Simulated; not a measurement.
## LiVS2: which magnetic order is lowest

Aim: find out whether LiVS2 carries moments, and which collinear order costs least.

Method: PBEsol with U = 3.2 eV on V d; plane-wave spin-polarised DFT, collinear, default PAW files, self-consistent single point.

Report form: the programs' logs are mostly left out.

## (1) The starting structure

Symmetry: R-3m, No. 166, trigonal system. Conventional cell: a = 3.505 Å, b = 3.505 Å, c = 17.945 Å, α = 90.00°, β = 90.00°, γ = 120.00°. Li has 6 S at 2.59 Å nearest. V has 6 S at 2.45 Å nearest. Nearest to S lie 3 V at 2.45 Å and 3 Li at 2.59 Å. Farther neighbours and most contacts between anions are not listed.

## (2) Order 1, typed as ferro +

The first start has every moment pointing the same way.

File input.yaml:

```yaml
crystal:
  lattice:
    - [1.7522880804, 1.0116839949, 5.9817660269]
    - [-1.7522880804, 1.0116839949, 5.9817660269]
    - [0.0, -2.0233679898, 5.9817660269]
  atoms:
    - { symbol: Li, position: [0.0, 0.0, 0.0] }
    - { symbol: V, position: [0.5, 0.5, 0.5], spin: 2.0 }
    - { symbol: S, position: [0.756713, 0.756713, 0.756713] }
    - { symbol: S, position: [0.243287, 0.243287, 0.243287] }
magnetization:
  spin_polarized: true
kpoints:
  mp_grid: { grid: [8, 8, 8] }
hamiltonian:
  xc: pbesol
  hubbard: { sites: [{ species: V, l: d, u_eff: 3.2 }] }
scf:
  occupations: { method: fermi_dirac, width: 0.1 }
checkpoint:
  write: ground.run
  compress: false
  write_wavefunctions: false
  write_every: 100000
```

Run with:

```sh
$ dft run input.yaml --threads 2 --pin off --max-ram 5120MiB --backend cpu --events-out ev --progress --plain --runs-dir out
```

Elapsed: 45 s, on 2 threads of Arm Neoverse V2, shared host; peak memory 1.1 GiB; 89 s of CPU time.

Site moment by atom:

```tsv
atom	site moment (μB)
Li1	-0.01
V2	1.80
S3	-0.05
S4	-0.05
```

The run ends ferromagnetic, with moments up to 1.80 μB.

## (3) Order 2, typed as antiferro q=(0,0,1/2) +−

Wavevectors q are in fractions of the reciprocal vectors of the first cell as typed.

Opposed moments come next; the k mesh has the same density, so that energies compare.

The shells start from the occupation matrices of the lowest run so far, in the hope that the orders share one orbital state.

The cell is doubled to 8 atoms to hold this order.

File input.yaml:

```yaml
crystal:
  lattice:
    - [1.7522880804, 1.0116839949, 5.9817660269]
    - [-1.7522880804, 1.0116839949, 5.9817660269]
    - [0.0, -4.0467359796, 11.9635320538]
  atoms:
    - { symbol: Li, position: [0.0, 0.0, 0.0] }
    - { symbol: Li, position: [0.0, 0.0, 0.5] }
    - { symbol: V, position: [0.5, 0.5, 0.25], spin: 2.0 }
    - { symbol: V, position: [0.5, 0.5, 0.75], spin: -2.0 }
    - { symbol: S, position: [0.756713, 0.756713, 0.3783565] }
    - { symbol: S, position: [0.756713, 0.756713, 0.8783565] }
    - { symbol: S, position: [0.243287, 0.243287, 0.1216435] }
    - { symbol: S, position: [0.243287, 0.243287, 0.6216435] }
magnetization:
  spin_polarized: true
kpoints:
  mp_grid: { grid: [8, 8, 4] }
hamiltonian:
  xc: pbesol
  hubbard:
    occupation_matrices:
      a1_more:
        matrix:
          - [0.1296, 0.0, 0.0, 0.0, 0.0]
          - [0.0, 0.63, 0.0, 0.0, 0.2987]
          - [0.0, 0.0, 0.63, 0.2987, 0.0]
          - [0.0, 0.0, 0.2987, 0.7227, 0.0]
          - [0.0, 0.2987, 0.0, 0.0, 0.7227]
      a1_less:
        matrix:
          - [0.0747, 0.0, 0.0, 0.0, 0.0]
          - [0.0, 0.1942, 0.0, 0.0, -0.0902]
          - [0.0, 0.0, 0.1942, -0.0902, 0.0]
          - [0.0, 0.0, -0.0902, 0.1244, 0.0]
          - [0.0, -0.0902, 0.0, 0.0, 0.1244]
    sites:
      - { site: 2, l: d, u_eff: 3.2, starting_ns: [{ spin: up, occupation_matrix: a1_more }, { spin: down, occupation_matrix: a1_less }] }
      - { site: 3, l: d, u_eff: 3.2, starting_ns: [{ spin: up, occupation_matrix: a1_less }, { spin: down, occupation_matrix: a1_more }] }
scf:
  occupations: { method: fermi_dirac, width: 0.1 }
  lower_state_search: "off"
checkpoint:
  write: ground.run
  compress: false
  write_wavefunctions: false
  write_every: 100000
```

Wall time 22 s (2 threads); peak memory 0.94 GiB.

Site moment by atom:

```tsv
atom	site moment (μB)
Li1	0.00
Li2	0.00
V3	1.75
V4	-1.75
S5	-0.02
S6	0.02
S7	-0.02
S8	0.02
```

The run ends antiferromagnetic, with moments up to 1.75 μB, 0.534 meV an atom below the first run in free energy.

## (4) Start 3: antiferro q=(0,1/2,1/2) +−

A self-consistent run from these starting moments shows which magnetic state they lead to.

The shells start from the occupation matrices of the lowest run so far, in the hope that the orders share one orbital state.

This order needs a doubled cell of 8 atoms.

This run holds the same structure in another cell (b 6.315 → 12.629 Å, c 12.629 → 12.133 Å, α 32.2 → 16.1°, β 32.2 → 28.3°).

File input.yaml:

```yaml
crystal:
  lattice:
    - [1.7522880804, 1.0116839949, 5.9817660269]
    - [-3.5045761608, 2.0233679898, 11.9635320538]
    - [-1.7522880804, -1.0116839949, 11.9635320538]
  atoms:
    - { symbol: Li, position: [0.0, 0.0, 0.0] }
    - { symbol: Li, position: [0.0, 0.5, 0.0] }
    - { symbol: V, position: [0.5, 0.0, 0.5], spin: 2.0 }
    - { symbol: V, position: [0.5, 0.5, 0.5], spin: -2.0 }
    - { symbol: S, position: [0.756713, 0.0, 0.756713] }
    - { symbol: S, position: [0.756713, 0.5, 0.756713] }
    - { symbol: S, position: [0.243287, 0.0, 0.243287] }
    - { symbol: S, position: [0.243287, 0.5, 0.243287] }
magnetization:
  spin_polarized: true
kpoints:
  mp_grid: { grid: [8, 4, 8] }
hamiltonian:
  xc: pbesol
  hubbard:
    occupation_matrices:
      a1_more:
        matrix:
          - [0.1425, 0.0, 0.0724, 0.1109, 0.0]
          - [0.0, 0.6434, 0.0, 0.0, 0.3053]
          - [0.0724, 0.0, 0.6166, 0.2944, 0.0]
          - [0.1109, 0.0, 0.2944, 0.699, 0.0]
          - [0.0, 0.3053, 0.0, 0.0, 0.7028]
      a1_less:
        matrix:
          - [0.0815, 0.0, 0.0057, -0.0071, 0.0]
          - [0.0, 0.2141, 0.0, 0.0, -0.0962]
          - [0.0057, 0.0, 0.1977, -0.0902, 0.0]
          - [-0.0071, 0.0, -0.0902, 0.1256, 0.0]
          - [0.0, -0.0962, 0.0, 0.0, 0.1231]
    sites:
      - { site: 2, l: d, u_eff: 3.2, starting_ns: [{ spin: up, occupation_matrix: a1_more }, { spin: down, occupation_matrix: a1_less }] }
      - { site: 3, l: d, u_eff: 3.2, starting_ns: [{ spin: up, occupation_matrix: a1_less }, { spin: down, occupation_matrix: a1_more }] }
scf:
  occupations: { method: fermi_dirac, width: 0.1 }
  lower_state_search: "off"
checkpoint:
  write: ground.run
  compress: false
  write_wavefunctions: false
  write_every: 100000
```

It took 36 s on 2 threads; peak memory 1.4 GiB.

Site moment by atom:

```tsv
atom	site moment (μB)
Li1	-0.01
Li2	0.01
V3	1.75
V4	-1.75
S5	0.02
S6	-0.02
S7	0.02
S8	-0.02
```

The run ends antiferromagnetic, with moments up to 1.75 μB, 0.451 meV an atom below the first run in free energy.

## (5) Run 4 (antiferro q=(1/2,1/2,1/2) +−)

The density is converged from the given moments; the state reached depends on that start.

The shells start from the occupation matrices of the lowest run so far, in the hope that the orders share one orbital state.

This order needs a doubled cell of 8 atoms.

This run holds the same structure in another cell (a 6.315 → 12.629 Å, b 12.629 → 12.133 Å, α 16.1 → 16.6°, β 28.3 → 16.1°, γ 32.2 → 16.1°).

input.yaml, the sections that differ from step 4:

```yaml
crystal:
  lattice:
    - [3.5045761608, 2.0233679898, 11.9635320538]
    - [0.0, 2.0233679898, 11.9635320538]
    - [1.7522880804, -1.0116839949, 11.9635320538]
  atoms:
    - { symbol: Li, position: [0.0, 0.0, 0.0] }
    - { symbol: Li, position: [0.5, 0.0, 0.0] }
    - { symbol: V, position: [0.75, 0.5, 0.5], spin: 2.0 }
    - { symbol: V, position: [0.25, 0.5, 0.5], spin: -2.0 }
    - { symbol: S, position: [0.6216435, 0.756713, 0.756713] }
    - { symbol: S, position: [0.1216435, 0.756713, 0.756713] }
    - { symbol: S, position: [0.8783565, 0.243287, 0.243287] }
    - { symbol: S, position: [0.3783565, 0.243287, 0.243287] }
kpoints:
  mp_grid: { grid: [4, 8, 8] }
# magnetization, hamiltonian, scf, checkpoint: as in step 4
```

Run time: 18 s. Hardware: 2 threads; peak memory 0.85 GiB.

The run ends antiferromagnetic, with moments up to 1.80 μB, 0.452 meV an atom below the first run in free energy.

## (6) Order 5, typed as ferro +

An open shell under U can end in several orbital states, so this order is run again from the occupation matrices of the lowest run so far.

File input.yaml:

```yaml
crystal:
  lattice:
    - [1.7522880804, 1.0116839949, 5.9817660269]
    - [-1.7522880804, 1.0116839949, 5.9817660269]
    - [0.0, -2.0233679898, 5.9817660269]
  atoms:
    - { symbol: Li, position: [0.0, 0.0, 0.0] }
    - { symbol: V, position: [0.5, 0.5, 0.5], spin: 2.0 }
    - { symbol: S, position: [0.756713, 0.756713, 0.756713] }
    - { symbol: S, position: [0.243287, 0.243287, 0.243287] }
magnetization:
  spin_polarized: true
kpoints:
  mp_grid: { grid: [8, 8, 8] }
hamiltonian:
  xc: pbesol
  hubbard:
    occupation_matrices:
      a1_more:
        matrix:
          - [0.1425, 0.0, 0.0724, 0.1109, 0.0]
          - [0.0, 0.6434, 0.0, 0.0, 0.3053]
          - [0.0724, 0.0, 0.6166, 0.2944, 0.0]
          - [0.1109, 0.0, 0.2944, 0.699, 0.0]
          - [0.0, 0.3053, 0.0, 0.0, 0.7028]
      a1_less:
        matrix:
          - [0.0815, 0.0, 0.0057, -0.0071, 0.0]
          - [0.0, 0.2141, 0.0, 0.0, -0.0962]
          - [0.0057, 0.0, 0.1977, -0.0902, 0.0]
          - [-0.0071, 0.0, -0.0902, 0.1256, 0.0]
          - [0.0, -0.0962, 0.0, 0.0, 0.1231]
    sites:
      - { site: 1, l: d, u_eff: 3.2, starting_ns: [{ spin: up, occupation_matrix: a1_more }, { spin: down, occupation_matrix: a1_less }] }
scf:
  occupations: { method: fermi_dirac, width: 0.1 }
  lower_state_search: "off"
checkpoint:
  write: ground.run
  compress: false
  write_wavefunctions: false
  write_every: 100000
```

The job ended after 21 s (2 threads; peak memory 0.58 GiB).

The run ends ferromagnetic, with moments up to 1.80 μB.

It ends on the same state as the earlier run of this order.

## (7) Energies of the orders

Lowest of the starts tried; no proof of the ground state. Ranking, by row:

```tsv
typed order	final state	order kept	energy over the lowest (meV an atom)	energy (meV a magnetic atom)	largest moment (μB)	net moment (μB a cell)	atoms
antiferro q=(0,0,1/2) +-	antiferromagnetic	yes	0	0	1.749	0	8
antiferro q=(1/2,1/2,1/2) +-	antiferromagnetic	yes	0.082	0.329	1.805	0	8
antiferro q=(0,1/2,1/2) +-	antiferromagnetic	yes	0.083	0.332	1.748	0	8
ferro +	ferromagnetic	yes	0.534	2.138	1.802	2	4
```

## (8) Summary of results

```json
{
  "lowest state found": "antiferromagnetic (typed antiferro q=(0,0,1/2) +−)",
  "largest site moment in that state": "1.75 μB",
  "net moment a cell in that state": "0 μB",
  "next state": "antiferromagnetic, 0.329 meV a magnetic atom higher"
}
```

Of the runs that finished, the antiferromagnetic state from the start «antiferro q=(0,0,1/2) +−» lies lowest, with moments up to 1.75 μB, 0.33 meV a magnetic atom below the next, another antiferromagnetic state. The two lowest states lie so close that the mesh, the functional or spin–orbit coupling could swap them. The moments on V change by no more than 4 % between the orders, so they keep their size.

To bear in mind: Only the starts of this study were tried; further patterns, canted and longer-period orders are not in the ranking. The cell is a computed entry of a database, at its computed volume; whether it is the phase that this substance takes at low temperature was not checked, so the results belong to this structure alone. The program's own search for lower states was off in the run that this rests on.

[Logs and program files are shortened in this print: banners, set-up blocks, solver, clock and traceback lines can be left out without a mark of their own.]

[Logs are printed without paths, hosts, clocks, repeated set-up lines and the standing remarks that a program may print on its own settings, such as how far it seeks lower states.]

[Hosts, paths, dates, database ids (printed as entryN), source tags and the programs' standing remarks are cut or masked in the printed files.]

[Where a cell is said to come from a database of computed structures, the database is the Materials Project.]
